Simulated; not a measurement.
# GaS (layers cut from the bulk crystal): band gap by G0W0 on PBEsol, part 3 of 3

Aim: the quasiparticle gap of GaS (layers cut from the bulk crystal), starting from PBEsol.

PBEsol, then G0W0 on it, plane waves, PAW. Known limits of the many-body steps: finite bands, screening cutoff and k mesh; no spin-orbit coupling in G0W0; d shells not analysed; screening cutoff under 40 eV in some runs.

So far. Step 3 (Bands along the symmetry lines): Over mesh and path the gap is 1.733 eV, from k = (0.033, 0.033, 0.000) to k = (0.500, 0.000, 0.000). The least direct gap found is 1.953 eV, at k = Γ. On the 6×6×1 mesh alone the same run gives 1.740 eV, so that mesh misses an edge of PBEsol: 1.740 − 1.733 = +0.007 eV. Step 4 (G0W0 on the 6×6×1 mesh): Over all 7 irreducible mesh points the G0W0 gap is 2.534 eV, from k = Γ to k = (0.000, -0.500, 0.000). The PBEsol gap of this run on the mesh is 1.740 eV.

## 5. Spin-orbit coupling in PBEsol

This run has two-component orbitals with spin-orbit coupling.

This step: DFT, PBEsol with spin-orbit coupling, plane waves, PAW; PAW set soft_1.

Input file input.yaml:

```yaml
crystal:
  lattice:
    - [3.546682713, 0.0, 0.0]
    - [-1.7733413565, 3.0715173286, 0.0]
    - [0.0, 0.0, 62.4]
  atoms:
    - { symbol: S, position: [0.7619484633, 0.2380515367, 0.3430951414] }
    - { symbol: Ga, position: [0.0952817967, 0.9047182033, 0.3605899108] }
    - { symbol: Ga, position: [0.0952817967, 0.9047182033, 0.3993450493] }
    - { symbol: S, position: [0.42861513, 0.57138487, 0.4167688374] }
    - { symbol: S, position: [0.0952817967, 0.9047182033, 0.4632250807] }
    - { symbol: Ga, position: [0.42861513, 0.57138487, 0.4806389071] }
    - { symbol: Ga, position: [0.42861513, 0.57138487, 0.5193610929] }
    - { symbol: S, position: [0.7619484633, 0.2380515367, 0.5367749193] }
    - { symbol: S, position: [0.42861513, 0.57138487, 0.5832311626] }
    - { symbol: Ga, position: [0.7619484633, 0.2380515367, 0.6006549507] }
    - { symbol: Ga, position: [0.7619484633, 0.2380515367, 0.6394100892] }
    - { symbol: S, position: [0.0952817967, 0.9047182033, 0.6569048586] }
  periodic: [true, true, false]
kpoints:
  mp_grid: { grid: [6, 6, 1] }
  band_path:
    path:
      - [0.0, 0.0, 0.0]
      - [0.5, 0.0, 0.0]
      - [0.3333333333, 0.3333333333, 0.0]
      - [0.0333333333, 0.0333333333, 0.0]
    npoints: 1
hamiltonian:
  xc: pbesol
  pseudopotentials: { kind: paw_fr, paw: { folder: soft_1 }, xc_functional: pbe }
scf:
  occupations: { method: fixed }
  n_extra_bands: 16
magnetization:
  noncollinear: true
  spin_orbit: true
output:
  eigenvalues: true
  forces: true
  stress: true
```

Launch:

```
$ dft run input.yaml --threads 4 --pin off --max-ram 17510MiB --backend cpu --events-out ev --progress --plain --runs-dir out
```

Numbers of over 12 decimals in the logs are rounded to 6 here.

The program printed:

```text
[...]
non-collinear run that drives no moment, with spin-orbit: no starting moment large enough to seed its density (crystal.atoms[].spin), no starting occupations that ask for one, no magnetisation constraint and no magnetic field, so the semilocal B_xc is pinned to zero
Crystal: 12 atoms, lattice volume = 679.767 Å³
Basis set: ecut = 420 eV, 13163 PW (Γ), exchange–correlation on 48×48×864 points (8 copies of the dense FFT grid, shifted against one another)
Bands: 130, of which v1, the nominal top of the filled ones, is band 114 counted from 1 (113 counted from 0)
Symmetry: 12 space group operations + 12 with time reversal
[...]
k-points: 7 of 36
Projection manifold: j_resolved (fully-relativistic pseudo-atomic orbitals)
[...]
SCF iter   1: F=—  HF=-27777.980783 eV  |F-HF|=—  |Δ(HF+E_count)|=         —  Δρ=2.58e-2  dr2=4.61e0  dr2_m=0.00e0 (ungated)  ethr=3.10e-3  |M|=0.00e0 ∫|m|=0.00e0 μB  |m|>n=0.0e0 m-floor=0.0e0 τ_xc=0.0e0  β_m=0.30  ⟨swp⟩=7.3  Hψ=2513  notcnv=0  defer=80
[...]
spin=Noncollinear: Resta preconditioning applied to the charge; magnetization (m_x, m_y, m_z) channels mix plain (no charge-response kernel on spin).
SCF iter   2: F=—  HF=-27777.068104 eV  |F-HF|=—  |Δ(HF+E_count)|=   9.13e-1  Δρ=1.75e-2  dr2=1.59e0  dr2_m=0.00e0 (ungated)  ethr=3.10e-3  |M|=0.00e0 ∫|m|=0.00e0 μB  |m|>n=0.0e0 m-floor=0.0e0 τ_xc=0.0e0  β_m=0.49  ⟨swp⟩=2.7  Hψ=698  notcnv=0  defer=66
[...]
site 10: m = (+0.0000, +0.0000, +0.0000) μB, |m| = 0.0000 μB  (R = 0.96 Å)
  site 11: m = (+0.0000, +0.0000, +0.0000) μB, |m| = 0.0000 μB  (R = 0.96 Å)
Free energy (F): -27776.805541 eV
[...]
Internal energy: -27776.805541 eV  (E = F + TS)
E sigma→0 (E₀):  -27776.805541 eV
Fermi energy:    -5.665460 eV
[...]
--- Forces (eV/Å), atoms counted from 1 ---
  atom   1  S      0.00000000    -0.00000000    -0.05971762
  atom   2  Ga     0.00000000    -0.00000000    -0.04366571
  atom   3  Ga     0.00000000     0.00000000    -0.03013973
  atom   4  S      0.00000000     0.00000000    -0.00756260
  atom   5  S     -0.00000000    -0.00000000     0.00123315
  atom   6  Ga    -0.00000000    -0.00000000     0.01355111
  atom   7  Ga     0.00000000     0.00000000    -0.01355111
  atom   8  S     -0.00000000     0.00000000    -0.00123315
  atom   9  S     -0.00000000    -0.00000000     0.00756260
  atom  10  Ga     0.00000000    -0.00000000     0.03013973
  atom  11  Ga     0.00000000     0.00000000     0.04366571
  atom  12  S      0.00000000     0.00000000     0.05971762
  max |Σ_I F_I| component: 3.82e-17 eV/Å
--- 2D stress c σ (N/m, compression-positive) ---
        4.073055      -0.000000       0.000000
       -0.000000       4.073055       0.000000
        0.000000       0.000000       0.000000
  P = ½ c Tr σ = 4.0731 N/m
--- Band table (eV; the first three rows and the last of 7) ---
  k-point 0: bands = [... 110 lower, -6.2978, -6.2978, -5.6655, -5.6655, -3.7135, -3.7135, -3.4289, -3.4289, ... 12 higher]
  k-point 1: bands = [... 110 lower, -6.1671, -6.1671, -5.7869, -5.7869, -2.7859, -2.7859, -2.7009, -2.7009, ... 12 higher]
  k-point 2: bands = [... 110 lower, -6.6608, -6.6608, -6.5947, -6.5947, -3.7153, -3.7153, -3.4715, -3.4715, ... 12 higher]
  k-point 6: bands = [... 110 lower, -7.5723, -7.5723, -7.4939, -7.4939, -3.2456, -3.2456, -3.2438, -3.2438, ... 12 higher]
[key lines of the parts left out:]
SCF converged after 11 iterations
Magnetization: |M| = 0.0000 μB,  M = (+0.0000, +0.0000, +0.0000) μB
```

Run time: 1.8 min. Hardware: 4 threads of Arm Neoverse V2, shared host; peak memory 4.8 GiB.

Numbers from this step:

| Property | Result |
| --- | --- |
| gap | 1.731 eV |
| valence top at | k = (0.033, 0.033, 0.000) |
| conduction bottom at | M |
| least direct gap | 1.952 eV |
| cell height | 62.40 Å |
| thickness between outer atoms | 19.58 Å |
| ionisation potential (top face) | 5.658 eV |
| electron affinity (top face) | 3.927 eV |

Over mesh and listed points the gap is 1.731 eV, from k = (0.033, 0.033, 0.000) to k = (0.500, 0.000, 0.000). The least direct gap found is 1.952 eV, at k = Γ. On the 6×6×1 mesh alone the same run gives 1.739 eV, so that mesh misses an edge of PBEsol+SOC: 1.739 − 1.731 = +0.008 eV. PBEsol+SOC against PBEsol: 1.731 − 1.733 = −0.002 eV, with the same mesh, set of files (read in its fully relativistic form for the spin-orbit run) and cutoff, and both edges at the same k points. The spin-orbit run sees mesh and listed points alone, so its gap is an upper bound: the coupling can move an edge off these points, and the change over the zone, its sign included where it is small, is not known.

## 6. The runs together

Each gap is the least one over the points named; times are wall times on shared hosts, not benchmarks. A G0W0 time includes the run's own self-consistent start. Runs with listed points see these and the mesh alone, so an edge that moves elsewhere is missed. Rows marked * are further runs, not shown as steps, whose inputs differ from the G0W0 step on the same start in the columns given; solver thresholds can differ too. Symmetry makes (0.500, 0.000, 0.000) and (0.000, -0.500, 0.000) one point.

| level | mesh | files, cutoff | bands summed, screening | points | gap (eV) | valence top | conduction bottom | least direct gap (eV) | time |
| --- | --- | --- | --- | --- | --- | --- | --- | --- | --- |
| PBEsol | 6×6×1 | soft_1 PAW, 420 eV | - | mesh and path | 1.733 | (0.033, 0.033, 0.000) | (0.500, 0.000, 0.000) | 1.953 | 19 s |
| PBEsol+SOC | 6×6×1 | soft_1 PAW, 420 eV | - | mesh and listed points | 1.731 | (0.033, 0.033, 0.000) | (0.500, 0.000, 0.000) | 1.952 | 1.8 min |
| G0W0@PBEsol* | 6×6×1 | soft_1 PAW, 420 eV | 285, 28 eV | all 7 irreducible mesh points | 2.435 | Γ | (0.000, -0.500, 0.000) | 3.119 | 4.6 min |
| G0W0@PBEsol | 6×6×1 | soft_1 PAW, 420 eV | 602, 50 eV | all 7 irreducible mesh points | 2.534 | Γ | (0.000, -0.500, 0.000) | 3.155 | 14 min |

## 7. Summary of results

| Quantity | Value |
| --- | --- |
| PBEsol gap over mesh and path | 1.733 eV, from k = (0.033, 0.033, 0.000) to k = (0.500, 0.000, 0.000) |
| G0W0@PBEsol gap over all 7 irreducible mesh points | 2.534 eV, from k = Γ to k = (0.000, -0.500, 0.000) |
| PBEsol+SOC gap over mesh and listed points | 1.731 eV |
| GW settings | 6×6×1 mesh, 545 empty bands, screening to 50 eV, PAW set soft_1 files |
| known limits | finite bands, screening cutoff and k mesh; no spin-orbit coupling in G0W0; d shells not analysed; screening cutoff under 40 eV in some runs |

**Reading.** Over all 7 irreducible mesh points the G0W0 gap is 2.534 eV, from k = Γ to k = (0.000, -0.500, 0.000). The PBEsol gap of this run on the mesh is 1.740 eV. The two states that bound the G0W0 gap lie that far apart at the start, so the correction of the gap is 2.534 − 1.740 = +0.794 eV. The valence state moves by −5.935 − (−5.667) = −0.268 eV and the conduction state by −3.401 − (−3.927) = +0.526 eV, on the run's own scale; with 285 bands the edge states move by +0.005 and +0.699 eV, so the split between the edges depends on the bands and cutoff. Over mesh and path, PBEsol puts the valence top at k = (0.033, 0.033, 0.000), where no G0W0 correction was computed. The G0W0 gap over the whole zone is therefore not known from this run; at its settings it can only be equal to or under the 2.534 eV found, and no correction is carried over from another point. For the start itself the gap is 1.733 eV over mesh and path and 1.740 eV on the mesh of the G0W0 run. From 285 bands and 28 eV to 602 bands and 50 eV the gap moves by 2.534 − 2.435 = +0.099 eV; bands and screening cutoff rise together, so their parts are not told apart. Two runs can't test a law of convergence, so the limit is not known. PBEsol+SOC against PBEsol: 1.731 − 1.733 = −0.002 eV, with the same mesh, set of files (read in its fully relativistic form for the spin-orbit run) and cutoff, and both edges at the same k points. The spin-orbit run sees mesh and listed points alone, so its gap is an upper bound: the coupling can move an edge off these points, and the change over the zone, its sign included where it is small, is not known. What spin-orbit coupling does to the G0W0 levels was not computed, so no sum with the G0W0 gap is formed. The G0W0 runs are scalar-relativistic. One-shot GW is known to converge slowly in bands for compounds with shallow d shells. The cell holds Ga; the filling of the d shell and its place against the gap were not analysed here. No pair of G0W0 runs that differ in the mesh alone is shown (6×6×1 is a supercell whose nearest images lie 21 Å apart), so the error from the mesh is not known here. G0W0 is shown with one set of atomic data (soft_1 PAW), so the error from the files is not known here. A screening cutoff under 40 eV is crude: G0W0@PBEsol with 285 bands at 28 eV.

[Paths, hosts, dates, memory and timing lines, banners, echoed tables and standing remarks are left out of the program output.]

[Logs are printed without paths, hosts, clocks, repeated set-up lines and the standing remarks that a program may print on its own settings, such as how far it seeks lower states.]

[Runs of the session that timed out or met a known fault of the program may be left out.]

[Cells called generated may have been cut or substituted from an entry of the Crystallography Open Database or the Materials Project.]

[Hosts, paths, dates, database ids (printed as entryN), source tags and the programs' standing remarks are cut or masked in the printed files.]
